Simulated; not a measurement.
## AlH3 (Fd-3m): the host for defect calculations

Aim: the runs on the perfect crystal AlH3 (Fd-3m) that a defect calculation needs first.

Main program and level: unnamed code; plane-wave PAW DFT, LDA; relaxation of the host's cell and atoms, in the first sound run; inputs show where later runs differ.

### 1. Set-up

It takes space group Fd-3m (No. 227, cubic). Conventional cell: a = 8.979 Å, b = 8.979 Å, c = 8.979 Å, α = 90.00°, β = 90.00°, γ = 90.00°. Nearest to Al lie 6 H at 1.71 Å. Nearest to H lie 2 Al at 1.71 Å. Farther neighbours are not listed.

### 2. Host cell relaxation

Lattice and positions are set free, within the symmetry that the program keeps.

Contents of cell/input.yaml:

```yaml
crystal:
  lattice:
    - [0.0, 4.4893506, 4.4893506]
    - [4.4893506, 0.0, 4.4893506]
    - [4.4893506, 4.4893506, 0.0]
  atoms:
    - { symbol: Al, position: [0.125, 0.625, 0.625] }
    - { symbol: Al, position: [0.625, 0.125, 0.625] }
    - { symbol: Al, position: [0.625, 0.625, 0.125] }
    - { symbol: Al, position: [0.625, 0.625, 0.625] }
    - { symbol: H, position: [0.30509041, 0.30509041, 0.69490959] }
    - { symbol: H, position: [0.69490959, 0.69490959, 0.30509041] }
    - { symbol: H, position: [0.30509041, 0.69490959, 0.30509041] }
    - { symbol: H, position: [0.69490959, 0.30509041, 0.69490959] }
    - { symbol: H, position: [0.69490959, 0.30509041, 0.30509041] }
    - { symbol: H, position: [0.30509041, 0.69490959, 0.69490959] }
    - { symbol: H, position: [0.94490959, 0.94490959, 0.55509041] }
    - { symbol: H, position: [0.55509041, 0.55509041, 0.94490959] }
    - { symbol: H, position: [0.94490959, 0.55509041, 0.94490959] }
    - { symbol: H, position: [0.55509041, 0.94490959, 0.55509041] }
    - { symbol: H, position: [0.55509041, 0.94490959, 0.94490959] }
    - { symbol: H, position: [0.94490959, 0.55509041, 0.55509041] }
basis:
  ecutwfc: 420
  xc_grid: 2
hamiltonian:
  xc: lda
kpoints:
  mp_grid: { grid: [6, 6, 6] }
scf:
  occupations: { method: fixed }
  max_iter: 100
relax:
  f_tol: 0.005
  max_steps: 60
  cell: {}
output:
  forces: true
  stress: true
checkpoint:
  write: "../cell.run"
  compress: false
  write_wavefunctions: false
  write_every: 100000
```

On the command line:

```
$ dft run input.yaml --threads 4 --pin off --max-ram 6594MiB --backend cpu --events-out ev --progress --plain --runs-dir out
```

Numbers of over 12 decimals in the logs are rounded to 6 here.

Log:

```text
[... repeated set-up lines and file paths are left out, and long positions are rounded to six places ...]
Engine: dft, aarch64-unknown-linux-gnu
Pseudopotentials: kind: paw
Pseudopotential: Al, paw, valence charge 3, recommended cutoff 420 eV (normal), Al.paw
Pseudopotential: H, paw, valence charge 1, recommended cutoff 420 eV (normal), H.paw
Functional definition: SPW92
  exchange = slater_x
  correlation = pw_c
Crystal: 16 atoms, lattice volume = 180.959 Å³
Basis set: ecut = 420 eV, 3527 PW (Γ), exchange–correlation on 90×90×90 points (8 copies of the dense FFT grid, shifted against one another)
Bands: 28, of which v1, the nominal top of the filled ones, is band 12 counted from 1 (11 counted from 0)
Symmetry: 48 space group operations
Space group: Fd-3m (ITA 227), of the structure as read, at distance tolerance 5.7e-5 Å
k-points: 16 of 216
Non-local potential: Al, projectors of the file, l = 0: 2, l = 1: 2, l = 2: 1
Non-local potential: H, projectors of the file, l = 0: 2, l = 1: 1
PAW form: soft (Blöchl's): semilocal exchange-correlation on the pseudo side does not see the compensation charge
PAW frozen core: Al, regenerated for the run's functional, and the local potential with it (the file was generated under x = pbe(κ = 0.804, μ = 0.219515), c = pbe(β = 0.066725))
PAW one-centre angular grid: Al, 110 points (default); XC on 64 Gauss nodes
PAW one-centre angular grid: H, 110 points (default); XC on 64 Gauss nodes
Initial density: superposition of atomic densities (neutral atoms: chi_scale 0, normalization atom), corrected by the library's trained network
Initial wavefunctions: pseudopotential atomic-orbital guess
Functional: x = slater, c = lda
SCF iter   1: F=—  HF=-2238.993933 eV  |F-HF|=—  |Δ(HF+E_count)|=         —  Δρ=1.18e-2  dr2=1.80e-1  ethr=1.77e-3  ⟨swp⟩=5.2  Hψ=1916  notcnv=0  defer=203
preconditioner: auto → none  [insulator: Δε(μ)=2.691 eV  Ē_g=10.699 eV  n_scr=14 (ndim 8)  ℏωp=13.5 eV  f_vac=0.152  ε∞_Penn≈2.6]
SCF iter   2: F=—  HF=-2238.935968 eV  |F-HF|=—  |Δ(HF+E_count)|=   5.80e-2  Δρ=3.76e-3  dr2=1.84e-2  ethr=7.51e-4  ⟨swp⟩=2.1  Hψ=620  notcnv=0  defer=220
SCF iter   3: F=—  HF=-2238.931626 eV  |F-HF|=—  |Δ(HF+E_count)|=   4.34e-3  Δρ=2.57e-4  dr2=9.99e-5  ethr=7.67e-5  ⟨swp⟩=2.6  Hψ=490  notcnv=0  defer=92
automatic band count: iteration 3 solves 20 bands in place of 28: the levels show a gap, and the empty bands left out lie too high to hold charge; the band table lists the bands solved (type scf.n_extra_bands for more)
SCF iter   4: F=—  HF=-2238.931720 eV  |F-HF|=—  |Δ(HF+E_count)|=   9.40e-5  Δρ=6.98e-5  dr2=6.07e-6  ethr=4.16e-7  ⟨swp⟩=2.4  Hψ=471  notcnv=0  defer=86
iter 5 did not close the SCF: its close was put off for the readings that it lacked (scf_convergence_deferred on its scf_iter line)
SCF iter   5: F=-2238.931727 eV  HF=-2238.931727 eV  |F-HF|=2.13e-9  |Δ(HF+E_count)|=   7.84e-6  Δρ=2.42e-6  dr2=1.26e-8  ethr=2.53e-8  ⟨swp⟩=2.2  Hψ=438  notcnv=0  defer=86
SCF iter   6: F=-2238.931727 eV  HF=-2238.931727 eV  |F-HF|=7.73e-11  |Δ(HF+E_count)|=   5.25e-9  Δρ=2.66e-7  dr2=2.02e-10  ethr=5.24e-11  ⟨swp⟩=2.0  Hψ=1017  notcnv=0
SCF 1 converged in 6 iterations: F = -2238.931727 eV  dr2 = 2.02e-10
  greatest PAW one-centre occupation: 0.402 electrons in one spin orbital (limit 2), on the Al atom at site 0 (counted from 0), in its partial waves of l = 0
relax step   1: F+E_penalty+E_count = -2238.93172749 eV  Δ(F+E_penalty+E_count) = +0.000e0 eV  max|allowed force component| = 7.151e-2 eV/Å  Δτ_max = 0.0000 Å  P = +0.167 GPa  Ω = 180.959 Å³  (6 SCF iters, dr2 threshold 1.00e-7 eV, accepted)
[... the SCF cycles and remarks between the steps are left out from here to the last step ...]
relax step   2: F+E_penalty+E_count = -2238.94228547 eV  Δ(F+E_penalty+E_count) = -1.056e-2 eV  max|allowed force component| = 1.096e-2 eV/Å  Δτ_max = 0.0275 Å  P = +0.033 GPa  Ω = 178.646 Å³  energy of the carried Pulay correction = +2.049e-3 eV  (5 SCF iters, dr2 threshold 3.20e-7 eV, accepted)
relax step   3: F+E_penalty+E_count = -2238.94217741 eV  Δ(F+E_penalty+E_count) = +1.081e-4 eV  max|allowed force component| = 3.601e-4 eV/Å  Δτ_max = 0.0046 Å  P = +0.011 GPa  Ω = 179.177 Å³  energy of the carried Pulay correction = +1.577e-3 eV  (5 SCF iters, dr2 threshold 7.51e-9 eV, accepted)
Initial wavefunctions: pseudopotential atomic-orbital guess (no wavefunctions were taken with the density)
iter 1 solved again at ethr=9.62e-8 eV; its pass at ethr=3.10e-3 eV (dr2=2.31e-5 eV) is discarded
SCF iter   1: F=—  HF=-2238.940480 eV  |F-HF|=—  |Δ(HF+E_count)|=         —  Δρ=2.94e-5  dr2=1.48e-7  ethr=9.62e-8  ⟨swp⟩=3.5  Hψ=2883  notcnv=0  defer=219
SCF iter   2: F=—  HF=-2238.940502 eV  |F-HF|=—  |Δ(HF+E_count)|=   2.18e-5  Δρ=1.47e-5  dr2=3.56e-8  ethr=6.16e-10  ⟨swp⟩=1.8  Hψ=392  notcnv=0  defer=202
SCF iter   3: F=—  HF=-2238.940502 eV  |F-HF|=—  |Δ(HF+E_count)|=   8.77e-8  Δρ=3.52e-7  dr2=1.97e-10  ethr=1.48e-10  ⟨swp⟩=2.0  Hψ=467  notcnv=0  defer=202
SCF iter   4: F=-2238.940502 eV  HF=-2238.940502 eV  |F-HF|=2.27e-12  |Δ(HF+E_count)|=  3.73e-11  Δρ=8.63e-8  dr2=7.18e-12  ethr=1.00e-12  ⟨swp⟩=4.0  Hψ=1080  notcnv=0
SCF 4 converged in 4 iterations: F = -2238.940502 eV  dr2 = 7.18e-12
relax step   4: F+E_penalty+E_count = -2238.94050184 eV  Δ(F+E_penalty+E_count) = +1.676e-3 eV  max|allowed force component| = 3.287e-4 eV/Å  Δτ_max = 0.0000 Å  P = +0.002 GPa  Ω = 179.177 Å³  stress off target by 2.13e-3 GPa  SCF on the basis re-selected at this cell (its energy is not comparable with the rows above)  (4 SCF iters)
basis re-selected at this cell: Δ(F+E_penalty+E_count) = +1.676e-3 eV, ΔP = -0.009 GPa vs the last step (what re-selecting the basis moved, of the pressure what is left beyond the Pulay correction that the steps carried, after the strain that the cell walked [...]
SCF converged after 4 iterations
Free energy (F): -2238.940502 eV
Harris-Foulkes:  -2238.940502 eV  (|F-HF|=2.27e-12)
Internal energy: -2238.940502 eV  (E = F + TS)
E sigma→0 (E₀):  -2238.940502 eV
Fermi energy:    -0.075291 eV
--- Per-component energies (eV) ---
  E_band       = -97.378808
  E_kinetic    = 261.760843
  E_local      = -396.380055  (includes V_loc(G=0)·N_el)
  E_nonlocal   = 58.817759
  E_hartree    = 129.156535
  E_xc         = -263.867575
  E_vxc        = -256.380429  (∫ρ·V_xc dr)
  E_paw        = -1779.016749  (= ΣΔE_a)
  E_vpaw       = -23.494922  (= ΣTr[D̂ρ^β])
  E_aug_tail   = -0.015038  (compensation charges beyond the density's cutoff)
  E_ewald      = -249.619088
  E_core_change = 0.222866  (= ΣΔE_core)
  E_smearing   = -0.000000  (= −TS)
  E_closure    = -0.000000  (closes the sum)
  Σ components = -2238.940502   (vs F -2238.940502, Δ=0.00e0)
--- Forces (eV/Å), atoms counted from 1 ---
  atom   1  Al    -0.00000000    -0.00000000     0.00000000
  atom   2  Al    -0.00000000     0.00000000    -0.00000000
  atom   3  Al    -0.00000000    -0.00000000    -0.00000000
  atom   4  Al    -0.00000000     0.00000000     0.00000000
  atom   5  H      0.00000000     0.00000000    -0.00032866
  atom   6  H      0.00000000     0.00000000     0.00032866
  atom   7  H     -0.00000000    -0.00032866     0.00000000
  atom   8  H     -0.00000000     0.00032866     0.00000000
  atom   9  H     -0.00032866     0.00000000    -0.00000000
  atom  10  H      0.00032866    -0.00000000     0.00000000
  atom  11  H     -0.00000000    -0.00000000     0.00032866
  atom  12  H     -0.00000000    -0.00000000    -0.00032866
  atom  13  H      0.00000000     0.00032866    -0.00000000
  atom  14  H      0.00000000    -0.00032866    -0.00000000
  atom  15  H      0.00032866    -0.00000000     0.00000000
  atom  16  H     -0.00032866     0.00000000     0.00000000
  max |Σ_I F_I| component: 3.09e-19 eV/Å
--- Stress (GPa, compression-positive) ---
        0.002129       0.000000       0.000000
        0.000000       0.002129      -0.000000
        0.000000       0.000000       0.002129
  P = ⅓ Tr σ = 0.0021 GPa (0.021 kbar)
--- Relaxed structure (3 steps of the walk, 3 accepted, 1 SCFs on fresh bases) ---
  F+E_penalty+E_count = -2238.94050184 eV   max|allowed force component| = 3.287e-4 eV/Å   (the final SCF, on the basis selected at the relaxed cell)
  cell:  # Å, volume = 179.1771 Å³
    - [0, 4.474565, 4.474565]
    - [4.474565, 0, 4.474565]
    - [4.474565, 4.474565, 0]
  atoms:
    - { symbol: Al, position: [0.125, 0.625000, 0.625000] }
    - { symbol: Al, position: [0.625000, 0.125, 0.625000] }
    - { symbol: Al, position: [0.625000, 0.625000, 0.125] }
    - { symbol: Al, position: [0.625000, 0.625000, 0.625000] }
    - { symbol: H, position: [0.302537, 0.302537, 0.697463] }
    - { symbol: H, position: [0.697463, 0.697463, 0.302537] }
    - { symbol: H, position: [0.302537, 0.697463, 0.302537] }
    - { symbol: H, position: [0.697463, 0.302537, 0.697463] }
    - { symbol: H, position: [0.697463, 0.302537, 0.302537] }
    - { symbol: H, position: [0.302537, 0.697463, 0.697463] }
    - { symbol: H, position: [0.947463, 0.947463, 0.552537] }
    - { symbol: H, position: [0.552537, 0.552537, 0.947463] }
    - { symbol: H, position: [0.947463, 0.552537, 0.947463] }
    - { symbol: H, position: [0.552537, 0.947463, 0.552537] }
    - { symbol: H, position: [0.552537, 0.947463, 0.947463] }
    - { symbol: H, position: [0.947463, 0.552537, 0.552537] }
```

It took 2.4 s on 4 threads of Arm Neoverse V2, shared host; peak memory 0.47 GiB; 8.8 s of CPU time.

The steps of the relaxation:

```csv
step,energy less that of the first step (eV),largest force component (eV/Å),pressure (GPa),volume (Å³)
1,0.0000,0.0715,0.17,180.96
2,-0.0106,0.0110,0.03,178.65
3,-0.0104,0.0004,0.01,179.18
4*,-0.0088,0.0003,0.00,179.18
```

Relaxation steps marked * repeat the geometry before them on a plane-wave basis chosen anew for their cell, so energy and pressure can jump there.

Forces are held to the 48 operations that the run works with; a distortion that breaks them can't arise in this run.

| conventional cell, symmetrised | before | after | change |
| --- | --- | --- | --- |
| a (Å) | 8.979 | 8.949 | -0.3 % |
| b (Å) | 8.979 | 8.949 | -0.3 % |
| c (Å) | 8.979 | 8.949 | -0.3 % |
| volume (Å³/atom) | 11.31 | 11.20 | -1.0 % |

The atoms that moved most (Å, as changes of fractional coordinates times the final cell):

| atom | dx | dy | dz | length |
| --- | --- | --- | --- | --- |
| H8 | 0.000 | 0.023 | 0.000 | 0.023 |
| H15 | 0.023 | 0.000 | 0.000 | 0.023 |
| H13 | 0.000 | 0.023 | 0.000 | 0.023 |
| H10 | 0.023 | 0.000 | 0.000 | 0.023 |
| H11 | 0.000 | 0.000 | 0.023 | 0.023 |
| H6 | 0.000 | 0.000 | 0.023 | 0.023 |
| H7 | 0.000 | -0.023 | 0.000 | 0.023 |
| H5 | 0.000 | 0.000 | -0.023 | 0.023 |

This step gave:

```
pressure : 0.002129 GPa
```

The relaxation ends with a largest force component of 3.3e-4 eV/Å and a pressure of 0.00 GPa.

(Continued in part 2 of 2.)

[Logs are printed without paths, hosts, clocks, repeated set-up lines and the standing remarks that a program may print on its own settings, such as how far it seeks lower states.]

[Hosts, paths, dates, database ids (printed as entryN), source tags and the programs' standing remarks are cut or masked in the printed files.]

[Runs of the host that timed out are not shown.]

[For some hosts the program warned that the k-mesh of the response run may be too coarse for force constants and the static dielectric constant; such warnings are not always shown.]
